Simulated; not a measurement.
# Elastic response of SiH13C6BrN2 (P2_1/c) (92 atoms)

How stiff is SiH13C6BrN2 (P2_1/c) (92 atoms), and how do its levels respond to strain?

Program: an electronic-structure code. Level of theory: Kohn-Sham DFT, PBEsol, PAW (set soft_2), plane waves. Results are calculated unless marked as measured.

## Step 1: The starting structure

The cell holds 92 atoms: 4 Si, 52 H, 24 C, 4 Br and 8 N. Cell: a = 10.895 Å, b = 7.748 Å, c = 13.263 Å, α = 90.0°, β = 114.3°, γ = 90.0°. It derives from SiH13C6BrN2 (P2_1/c), repeated 1×1×1. SiH13C6BrN2, space group P2_1/c, structure from the Crystallography Open Database, 1 x 1 x 1 conventional cells; positions as listed; bonds to H set to neutron lengths (C-H 1.089, N-H 1.015, O-H 0.983, B-H 1.19 Å) where the listed ones are shorter.

Limits known from the start: Sampling is at Γ alone.

## Step 2: Single point at the start

The forces at the start show how far the geometry lies from a minimum of this functional.

File input.yaml:

```yaml
crystal:
  lattice:
    - [10.8948, 0.0, 0.0]
    - [0.0, 7.7476, 0.0]
    - [-5.45449, 0.0, 12.08993]
  atoms:
    - { symbol: Si, position: [0.17625, 0.38675, 0.21673] }
    - { symbol: Si, position: [0.82375, 0.88675, 0.28327] }
    - { symbol: Si, position: [0.82375, 0.61325, 0.78327] }
    - { symbol: Si, position: [0.17625, 0.11325, 0.71673] }
    - { symbol: H, position: [0.35673, 0.44035, 0.08983] }
    - { symbol: H, position: [0.64327, 0.94035, 0.41017] }
    - { symbol: H, position: [0.64327, 0.55965, 0.91017] }
    - { symbol: H, position: [0.35673, 0.05965, 0.58983] }
    - { symbol: H, position: [0.61098, 0.40342, 0.1913] }
    - { symbol: H, position: [0.38902, 0.90342, 0.3087] }
    - { symbol: H, position: [0.38902, 0.59658, 0.8087] }
    - { symbol: H, position: [0.61098, 0.09658, 0.6913] }
    - { symbol: H, position: [0.6804, 0.33043, 0.39978] }
    - { symbol: H, position: [0.3196, 0.83043, 0.10022] }
    - { symbol: H, position: [0.3196, 0.66957, 0.60022] }
    - { symbol: H, position: [0.6804, 0.16957, 0.89978] }
    - { symbol: H, position: [0.45436, 0.32144, 0.42797] }
    - { symbol: H, position: [0.54564, 0.82144, 0.07203] }
    - { symbol: H, position: [0.54564, 0.67856, 0.57203] }
    - { symbol: H, position: [0.45436, 0.17856, 0.92797] }
    - { symbol: H, position: [0.14979, 0.07584, 0.18503] }
    - { symbol: H, position: [0.85021, 0.57584, 0.31497] }
    - { symbol: H, position: [0.85021, 0.92416, 0.81497] }
    - { symbol: H, position: [0.14979, 0.42416, 0.68503] }
    - { symbol: H, position: [0.13544, 0.18753, 0.06358] }
    - { symbol: H, position: [0.86456, 0.68753, 0.43642] }
    - { symbol: H, position: [0.86456, 0.81247, 0.93642] }
    - { symbol: H, position: [0.13544, 0.31247, 0.56358] }
    - { symbol: H, position: [0.99876, 0.18809, 0.10402] }
    - { symbol: H, position: [0.00124, 0.68809, 0.39598] }
    - { symbol: H, position: [0.00124, 0.81191, 0.89598] }
    - { symbol: H, position: [0.99876, 0.31191, 0.60402] }
    - { symbol: H, position: [0.11916, 0.57998, 0.05868] }
    - { symbol: H, position: [0.88084, 0.07998, 0.44132] }
    - { symbol: H, position: [0.88084, 0.42002, 0.94132] }
    - { symbol: H, position: [0.11916, 0.92002, 0.55868] }
    - { symbol: H, position: [0.1709, 0.69714, 0.18476] }
    - { symbol: H, position: [0.8291, 0.19714, 0.31524] }
    - { symbol: H, position: [0.8291, 0.30286, 0.81524] }
    - { symbol: H, position: [0.1709, 0.80286, 0.68476] }
    - { symbol: H, position: [0.00668, 0.6062, 0.1239] }
    - { symbol: H, position: [0.99332, 0.1062, 0.3761] }
    - { symbol: H, position: [0.99332, 0.3938, 0.8761] }
    - { symbol: H, position: [0.00668, 0.8938, 0.6239] }
    - { symbol: H, position: [0.20593, 0.26462, 0.3948] }
    - { symbol: H, position: [0.79407, 0.76462, 0.1052] }
    - { symbol: H, position: [0.79407, 0.73538, 0.6052] }
    - { symbol: H, position: [0.20593, 0.23538, 0.8948] }
    - { symbol: H, position: [0.0623, 0.40153, 0.34101] }
    - { symbol: H, position: [0.9377, 0.90153, 0.15899] }
    - { symbol: H, position: [0.9377, 0.59847, 0.65899] }
    - { symbol: H, position: [0.0623, 0.09847, 0.84101] }
    - { symbol: H, position: [0.22644, 0.49257, 0.40277] }
    - { symbol: H, position: [0.77356, 0.99257, 0.09723] }
    - { symbol: H, position: [0.77356, 0.50743, 0.59723] }
    - { symbol: H, position: [0.22644, 0.00743, 0.90277] }
    - { symbol: C, position: [0.4127, 0.4095, 0.177] }
    - { symbol: C, position: [0.5873, 0.9095, 0.323] }
    - { symbol: C, position: [0.5873, 0.5905, 0.823] }
    - { symbol: C, position: [0.4127, 0.0905, 0.677] }
    - { symbol: C, position: [0.5794, 0.3529, 0.3365] }
    - { symbol: C, position: [0.4206, 0.8529, 0.1635] }
    - { symbol: C, position: [0.4206, 0.6471, 0.6635] }
    - { symbol: C, position: [0.5794, 0.1471, 0.8365] }
    - { symbol: C, position: [0.4633, 0.3485, 0.3507] }
    - { symbol: C, position: [0.5367, 0.8485, 0.1493] }
    - { symbol: C, position: [0.5367, 0.6515, 0.6493] }
    - { symbol: C, position: [0.4633, 0.1515, 0.8507] }
    - { symbol: C, position: [0.108, 0.1892, 0.1338] }
    - { symbol: C, position: [0.892, 0.6892, 0.3662] }
    - { symbol: C, position: [0.892, 0.8108, 0.8662] }
    - { symbol: C, position: [0.108, 0.3108, 0.6338] }
    - { symbol: C, position: [0.1116, 0.5882, 0.1379] }
    - { symbol: C, position: [0.8884, 0.0882, 0.3621] }
    - { symbol: C, position: [0.8884, 0.4118, 0.8621] }
    - { symbol: C, position: [0.1116, 0.9118, 0.6379] }
    - { symbol: C, position: [0.1667, 0.3863, 0.3528] }
    - { symbol: C, position: [0.8333, 0.8863, 0.1472] }
    [... 8 atom lines left out ...]
    - { symbol: "N", position: [0.6423, 0.6158, 0.7501] }
    - { symbol: "N", position: [0.3577, 0.1158, 0.7499] }
    - { symbol: "N", position: [0.5455, 0.3912, 0.2275] }
    - { symbol: "N", position: [0.4545, 0.8912, 0.2725] }
    - { symbol: "N", position: [0.4545, 0.6088, 0.7725] }
    - { symbol: "N", position: [0.5455, 0.1088, 0.7275] }
kpoints:
  mp_grid: { grid: [1, 1, 1] }
hamiltonian:
  xc: pbesol
scf:
  occupations: { method: fixed }
output:
  forces: true
```

On the command line:

```
$ dft run input.yaml --threads 4 --pin off --max-ram 8192MiB --backend cpu --events-out ev --progress --plain --runs-dir out
```

Numbers of over 12 decimals in the logs are rounded to 6 here.

Output:

```text
[...]
Pseudopotentials: kind: paw
Pseudopotential: Si, paw, valence charge 4, recommended cutoff 420 eV (normal), Si.paw
Pseudopotential: H, paw, valence charge 1, recommended cutoff 420 eV (normal), H.paw
Pseudopotential: C, paw, valence charge 4, recommended cutoff 420 eV (normal), C.paw
Pseudopotential: Br, paw, valence charge 7, recommended cutoff 420 eV (normal), Br.paw
Pseudopotential: N, paw, valence charge 5, recommended cutoff 420 eV (normal), N.paw
[...]
Crystal: 92 atoms, lattice volume = 1020.493 Å³
Basis set: ecut = 420 eV, 19951 PW (Γ), exchange–correlation on 150×108×180 points (8 copies of the dense FFT grid, shifted against one another)
Bands: 208, of which v1, the nominal top of the filled ones, is band 116 counted from 1 (115 counted from 0)
Symmetry: 4 space group operations
Space group: P21/c (ITA 14), of the structure as read, at distance tolerance 1.0e-4 Å
k-points: 1
[...]
Initial density: superposition of atomic densities (neutral atoms: chi_scale 0, normalization atom), corrected by the library's trained network
Initial wavefunctions: pseudopotential atomic-orbital guess
[...]
SCF iter   1: F=—  HF=-23213.452134 eV  |F-HF|=—  |Δ(HF+E_count)|=         —  Δρ=7.54e-3  dr2=1.12e0  ethr=1.77e-3  ⟨swp⟩=5.0  Hψ=687  notcnv=0  defer=89
preconditioner: auto → Resta (q_TF=auto, 2.131 Å⁻¹)  ε∞=2.5  [insulator: Δε(μ)=3.943 eV  Ē_g=14.348 eV  n_scr=174 (ndim 8)  ℏωp=17.4 eV  f_vac=0.120  ε∞_Penn≈2.5]
SCF iter   2: F=—  HF=-23213.173962 eV  |F-HF|=—  |Δ(HF+E_count)|=   2.78e-1  Δρ=3.03e-3  dr2=1.36e-1  ethr=4.83e-4  ⟨swp⟩=2.0  Hψ=306  notcnv=0  defer=90
SCF iter   3: F=—  HF=-23213.150818 eV  |F-HF|=—  |Δ(HF+E_count)|=   2.31e-2  Δρ=1.34e-3  dr2=3.00e-2  ethr=5.85e-5  ⟨swp⟩=2.0  Hψ=234  notcnv=0  defer=29
automatic band count: iteration 3 solves 147 bands in place of 208: the levels show a gap, and the empty bands left out lie too high to hold charge; the band table lists the bands solved (type scf.n_extra_bands for more)
SCF iter   4: F=—  HF=-23213.147623 eV  |F-HF|=—  |Δ(HF+E_count)|=   3.19e-3  Δρ=4.85e-4  dr2=3.10e-3  ethr=1.29e-5  ⟨swp⟩=3.0  Hψ=212  notcnv=0  defer=29
SCF iter   5: F=—  HF=-23213.148283 eV  |F-HF|=—  |Δ(HF+E_count)|=   6.60e-4  Δρ=1.88e-4  dr2=4.25e-4  ethr=1.34e-6  ⟨swp⟩=2.0  Hψ=238  notcnv=0  defer=29
SCF iter   6: F=—  HF=-23213.148414 eV  |F-HF|=—  |Δ(HF+E_count)|=   1.31e-4  Δρ=7.07e-5  dr2=5.23e-5  ethr=1.83e-7  ⟨swp⟩=2.0  Hψ=226  notcnv=0  defer=29
SCF iter   7: F=—  HF=-23213.149667 eV  |F-HF|=—  |Δ(HF+E_count)|=   1.25e-3  Δρ=2.81e-5  dr2=8.84e-6  ethr=2.25e-8  ⟨swp⟩=2.0  Hψ=263  notcnv=0  defer=29
SCF iter   8: F=—  HF=-23213.149671 eV  |F-HF|=—  |Δ(HF+E_count)|=   4.31e-6  Δρ=8.41e-6  dr2=7.87e-7  ethr=3.81e-9  ⟨swp⟩=2.0  Hψ=233  notcnv=0  defer=29
SCF iter   9: F=-23213.149673 eV  HF=-23213.149673 eV  |F-HF|=1.47e-7  |Δ(HF+E_count)|=   1.54e-6  Δρ=2.25e-6  dr2=7.46e-8  ethr=4.31e-11  ⟨swp⟩=3.0  Hψ=587  notcnv=0
SCF 1 converged in 9 iterations: F = -23213.149673 eV  dr2 = 7.46e-8
[...]
SCF converged after 9 iterations
Free energy (F): -23213.149673 eV
Harris-Foulkes:  -23213.149673 eV  (|F-HF|=1.47e-7)
Internal energy: -23213.149673 eV  (E = F + TS)
E sigma→0 (E₀):  -23213.149673 eV
Fermi energy:    0.094610 eV
--- Per-component energies (eV) ---
[...]
Σ components = -23213.149673   (vs F -23213.149673, Δ=0.00e0)
--- Forces (eV/Å), atoms counted from 1 ---
  atom   1  Si    -0.41262967     0.03938558    -0.01962104
  atom   2  Si     0.41262967     0.03938558     0.01962104
  atom   3  Si     0.41262967    -0.03938558     0.01962104
  atom   4  Si    -0.41262967    -0.03938558    -0.01962104
[...]
atom  92  N     -1.08223348     0.09276059     0.84728077
  max |Σ_I F_I| component: 6.66e-16 eV/Å
```

Elapsed: 5.4 s, on 4 threads of Arm Neoverse V1, shared host; peak memory 0.98 GiB.

The r.m.s. force at the start is 0.34 eV/Å.

## Step 3: Cell and atoms relaxed

The cell is relaxed with the atoms, since the starting lattice needn't suit this functional.

File input.yaml:

```yaml
crystal:
  lattice:
    - [10.8948, 0.0, 0.0]
    - [0.0, 7.7476, 0.0]
    - [-5.45449, 0.0, 12.08993]
  atoms:
    [... the 92 atom lines of step 2 ...]
kpoints:
  mp_grid: { grid: [1, 1, 1] }
hamiltonian:
  xc: pbesol
scf:
  occupations: { method: fixed }
output:
  forces: true
relax:
  f_tol: 0.05
  max_steps: 150
  cell: {}
```

Output:

```text
[...]
Crystal: 92 atoms, lattice volume = 1020.493 Å³
Basis set: ecut = 420 eV, 19951 PW (Γ), exchange–correlation on 150×108×180 points (8 copies of the dense FFT grid, shifted against one another)
Bands: 208, of which v1, the nominal top of the filled ones, is band 116 counted from 1 (115 counted from 0)
Symmetry: 4 space group operations
[...]
k-points: 1
[...]
SCF iter   1: F=—  HF=-23213.452134 eV  |F-HF|=—  |Δ(HF+E_count)|=         —  Δρ=7.54e-3  dr2=1.12e0  ethr=1.77e-3  ⟨swp⟩=5.0  Hψ=687  notcnv=0  defer=89
[...]
SCF iter   9: F=-23213.149673 eV  HF=-23213.149673 eV  |F-HF|=1.46e-7  |Δ(HF+E_count)|=   1.54e-6  Δρ=2.25e-6  dr2=7.47e-8  ethr=4.31e-11  ⟨swp⟩=3.0  Hψ=586  notcnv=0
SCF 1 converged in 9 iterations: F = -23213.149673 eV  dr2 = 7.47e-8
[...]
relax step   1: F+E_penalty+E_count = -23213.14967289 eV  Δ(F+E_penalty+E_count) = +0.000e0 eV  max|allowed force component| = 1.308e0 eV/Å  Δτ_max = 0.0000 Å  P = +1.765 GPa  Ω = 1020.493 Å³  (9 SCF iters, dr2 threshold 1.00e-7 eV, accepted)
[... from here on, the SCF cycles and remarks between the steps are left out ...]
relax step   2: F+E_penalty+E_count = -23213.66632907 eV  Δ(F+E_penalty+E_count) = -5.167e-1 eV  max|allowed force component| = 5.235e-1 eV/Å  Δτ_max = 0.1275 Å  P = +0.301 GPa  Ω = 1071.454 Å³  energy of the carried Pulay correction = -9.467e-2 eV  (8 SCF iters, dr2 threshold 9.20e-6 eV, accepted)
relax step   3: F+E_penalty+E_count = -23213.85050602 eV  Δ(F+E_penalty+E_count) = -1.842e-1 eV  max|allowed force component| = 3.737e-1 eV/Å  Δτ_max = 0.1785 Å  P = -0.635 GPa  Ω = 1065.576 Å³  energy of the carried Pulay correction = -8.399e-2 eV  (7 SCF iters, dr2 threshold 9.20e-6 eV, accepted)
relax step   4: F+E_penalty+E_count = -23213.95851142 eV  Δ(F+E_penalty+E_count) = -1.080e-1 eV  max|allowed force component| = 1.190e-1 eV/Å  Δτ_max = 0.0520 Å  P = -0.096 GPa  Ω = 1054.146 Å³  energy of the carried Pulay correction = -6.304e-2 eV  (6 SCF iters, dr2 threshold 8.73e-6 eV, accepted)
relax step   5: F+E_penalty+E_count = -23213.99594541 eV  Δ(F+E_penalty+E_count) = -3.743e-2 eV  max|allowed force component| = 1.002e-1 eV/Å  Δτ_max = 0.0880 Å  P = -0.058 GPa  Ω = 1053.334 Å³  energy of the carried Pulay correction = -6.154e-2 eV  (8 SCF iters, dr2 threshold 8.86e-7 eV, accepted)
relax step   6: F+E_penalty+E_count = -23214.02361789 eV  Δ(F+E_penalty+E_count) = -2.767e-2 eV  max|allowed force component| = 1.217e-1 eV/Å  Δτ_max = 0.1151 Å  P = -0.054 GPa  Ω = 1050.021 Å³  energy of the carried Pulay correction = -5.542e-2 eV  (8 SCF iters, dr2 threshold 6.27e-7 eV, accepted)
relax step   7: F+E_penalty+E_count = -23214.03035845 eV  Δ(F+E_penalty+E_count) = -6.741e-3 eV  max|allowed force component| = 6.313e-2 eV/Å  Δτ_max = 0.0843 Å  P = +0.004 GPa  Ω = 1053.531 Å³  energy of the carried Pulay correction = -6.191e-2 eV  (8 SCF iters, dr2 threshold 9.25e-7 eV, accepted)
relax step   8: F+E_penalty+E_count = -23214.03229349 eV  Δ(F+E_penalty+E_count) = -1.935e-3 eV  max|allowed force component| = 7.479e-2 eV/Å  Δτ_max = 0.0819 Å  P = -0.089 GPa  Ω = 1055.462 Å³  energy of the carried Pulay correction = -6.546e-2 eV  (9 SCF iters, dr2 threshold 2.49e-7 eV, accepted)
relax step   9: F+E_penalty+E_count = -23214.03899221 eV  Δ(F+E_penalty+E_count) = -6.699e-3 eV  max|allowed force component| = 3.637e-2 eV/Å  Δτ_max = 0.0211 Å  P = +0.037 GPa  Ω = 1052.967 Å³  energy of the carried Pulay correction = -6.086e-2 eV  (7 SCF iters, dr2 threshold 3.50e-7 eV, accepted)
relax step  10: F+E_penalty+E_count = -23214.03889779 eV  Δ(F+E_penalty+E_count) = +9.441e-5 eV  max|allowed force component| = 1.380e-2 eV/Å  Δτ_max = 0.0232 Å  P = +0.017 GPa  Ω = 1053.678 Å³  energy of the carried Pulay correction = -6.218e-2 eV  (8 SCF iters, dr2 threshold 1.50e-8 eV, accepted)
relax step  11: F+E_penalty+E_count = -23214.23572230 eV  Δ(F+E_penalty+E_count) = -1.968e-1 eV  max|allowed force component| = 1.686e-2 eV/Å  Δτ_max = 0.0000 Å  P = +0.210 GPa  Ω = 1053.678 Å³  stress off target by 5.79e-1 GPa  SCF on the basis re-selected at this cell (its energy is not comparable with the rows above)  (7 SCF iters)
relax step  12: F+E_penalty+E_count = -23214.25244553 eV  Δ(F+E_penalty+E_count) = -1.672e-2 eV  max|allowed force component| = 6.878e-2 eV/Å  Δτ_max = 0.0852 Å  P = -0.042 GPa  Ω = 1076.094 Å³  energy of the carried Pulay correction = -5.006e-2 eV  (8 SCF iters, dr2 threshold 8.38e-7 eV, accepted)
relax step  13: F+E_penalty+E_count = -23214.23864293 eV  Δ(F+E_penalty+E_count) = +1.380e-2 eV  max|allowed force component| = 6.213e-2 eV/Å  Δτ_max = 0.0452 Å  P = -0.006 GPa  Ω = 1089.735 Å³  energy of the carried Pulay correction = -8.462e-2 eV  (8 SCF iters, dr2 threshold 2.96e-7 eV, accepted)
relax step  14: F+E_penalty+E_count = -23214.23988407 eV  Δ(F+E_penalty+E_count) = -1.241e-3 eV  max|allowed force component| = 3.041e-2 eV/Å  Δτ_max = 0.0270 Å  P = -0.027 GPa  Ω = 1090.327 Å³  energy of the carried Pulay correction = -8.685e-2 eV  (7 SCF iters, dr2 threshold 2.41e-7 eV, accepted)
relax step  15: F+E_penalty+E_count = -23214.24267720 eV  Δ(F+E_penalty+E_count) = -2.793e-3 eV  max|allowed force component| = 1.086e-2 eV/Å  Δτ_max = 0.0183 Å  P = -0.019 GPa  Ω = 1089.451 Å³  energy of the carried Pulay correction = -8.519e-2 eV  (9 SCF iters, dr2 threshold 1.08e-8 eV, accepted)
relax step  16: F+E_penalty+E_count = -23214.36618157 eV  Δ(F+E_penalty+E_count) = -1.235e-1 eV  max|allowed force component| = 1.391e-2 eV/Å  Δτ_max = 0.0000 Å  P = +0.020 GPa  Ω = 1089.451 Å³  stress off target by 1.83e-1 GPa  SCF on the basis re-selected at this cell (its energy is not comparable with the rows above)  (7 SCF iters)
relax step  17: F+E_penalty+E_count = -23214.36624269 eV  Δ(F+E_penalty+E_count) = -6.112e-5 eV  max|allowed force component| = 3.573e-2 eV/Å  Δτ_max = 0.0591 Å  P = -0.033 GPa  Ω = 1098.149 Å³  energy of the carried Pulay correction = -1.821e-2 eV  (9 SCF iters, dr2 threshold 8.38e-8 eV, accepted)
relax step  18: F+E_penalty+E_count = -23214.35413465 eV  Δ(F+E_penalty+E_count) = +1.211e-2 eV  max|allowed force component| = 4.728e-2 eV/Å  Δτ_max = 0.0256 Å  P = +0.047 GPa  Ω = 1105.201 Å³  energy of the carried Pulay correction = -3.268e-2 eV  (8 SCF iters, dr2 threshold 5.30e-8 eV, accepted)
relax step  19: F+E_penalty+E_count = -23214.35602013 eV  Δ(F+E_penalty+E_count) = -1.885e-3 eV  max|allowed force component| = 2.400e-2 eV/Å  Δτ_max = 0.0274 Å  P = +0.008 GPa  Ω = 1104.817 Å³  energy of the carried Pulay correction = -3.205e-2 eV  (8 SCF iters, dr2 threshold 1.22e-8 eV, accepted)
relax step  20: F+E_penalty+E_count = -23214.39756739 eV  Δ(F+E_penalty+E_count) = -4.155e-2 eV  max|allowed force component| = 2.377e-2 eV/Å  Δτ_max = 0.0000 Å  P = +0.021 GPa  Ω = 1104.817 Å³  stress off target by 8.92e-2 GPa  SCF on the basis re-selected at this cell (its energy is not comparable with the rows above)  (6 SCF iters)
relax step  21: F+E_penalty+E_count = -23214.39089215 eV  Δ(F+E_penalty+E_count) = +6.675e-3 eV  max|allowed force component| = 2.142e-2 eV/Å  Δτ_max = 0.0374 Å  P = -0.029 GPa  Ω = 1109.813 Å³  energy of the carried Pulay correction = -1.131e-2 eV  (9 SCF iters, dr2 threshold 1.99e-8 eV, accepted)
relax step  22: F+E_penalty+E_count = -23214.39143228 eV  Δ(F+E_penalty+E_count) = -5.401e-4 eV  max|allowed force component| = 1.231e-2 eV/Å  Δτ_max = 0.0061 Å  P = -0.006 GPa  Ω = 1109.698 Å³  energy of the carried Pulay correction = -1.132e-2 eV  (7 SCF iters, dr2 threshold 1.24e-8 eV, accepted)
relax step  23: F+E_penalty+E_count = -23214.39327370 eV  Δ(F+E_penalty+E_count) = -1.841e-3 eV  max|allowed force component| = 5.587e-3 eV/Å  Δτ_max = 0.0103 Å  P = +0.000 GPa  Ω = 1108.726 Å³  energy of the carried Pulay correction = -9.799e-3 eV  (9 SCF iters, accepted)
relax step  24: F+E_penalty+E_count = -23214.41014613 eV  Δ(F+E_penalty+E_count) = -1.687e-2 eV  max|allowed force component| = 5.775e-3 eV/Å  Δτ_max = 0.0000 Å  P = +0.013 GPa  Ω = 1108.726 Å³  stress off target by 4.12e-2 GPa  SCF on the basis re-selected at this cell (its energy is not comparable with the rows above)  (6 SCF iters)
[...]
SCF converged after 6 iterations
Free energy (F): -23214.410146 eV
[...]
Internal energy: -23214.410146 eV  (E = F + TS)
E sigma→0 (E₀):  -23214.410146 eV
Fermi energy:    -0.496901 eV
[...]
Σ components = -23214.410146   (vs F -23214.410146, Δ=0.00e0)
--- Forces (eV/Å), atoms counted from 1 ---
  atom   1  Si    -0.00467726    -0.00244075    -0.00249557
  atom   2  Si     0.00467726    -0.00244075     0.00249557
  atom   3  Si     0.00467726     0.00244075     0.00249557
  atom   4  Si    -0.00467726     0.00244075    -0.00249557
[...]
atom  92  N     -0.00255968    -0.00235864     0.00121492
  max |Σ_I F_I| component: 3.47e-18 eV/Å
--- Stress (GPa, compression-positive) ---
        0.001222       0.000000      -0.014763
        0.000000       0.041194       0.000000
       -0.014764       0.000000      -0.003949
  P = ⅓ Tr σ = 0.0128 GPa (0.128 kbar)
--- Relaxed structure (20 steps of the walk, 20 accepted, 4 SCFs on fresh bases) ---
  F+E_penalty+E_count = -23214.41014613 eV   max|allowed force component| = 5.775e-3 eV/Å   (the final SCF, on the basis selected at the relaxed cell)
  cell:  # Å, volume = 1108.7259 Å³
    - [10.640679, 0.0, 0.235982]
    - [0.0, 9.097073, 0.0]
    - [-5.065395, 0.0, 11.341557]
  atoms:
    - { symbol: Si, position: [0.164769, 0.376862, 0.227374] }
    - { symbol: Si, position: [0.835231, 0.876862, 0.272626] }
    - { symbol: Si, position: [0.835231, 0.623138, 0.772626] }
    - { symbol: Si, position: [0.164769, 0.123138, 0.727374] }
[...]
- { symbol: N, position: [0.538627, 0.134538, 0.729842] }
```

It took 1.9 min on 4 threads; peak memory 1.1 GiB; 7.2 min of CPU time.

The relaxation converged after 20 steps, with a largest force component of 0.0058 eV/Å.

(Part 1 of 3 ends here.)

[Logs are printed without paths, hosts, clocks, repeated set-up lines and the standing remarks that a program may print on its own settings, such as how far it seeks lower states.]

[Hosts, paths, dates, database ids (printed as entryN), source tags and the programs' standing remarks are cut or masked in the printed files.]
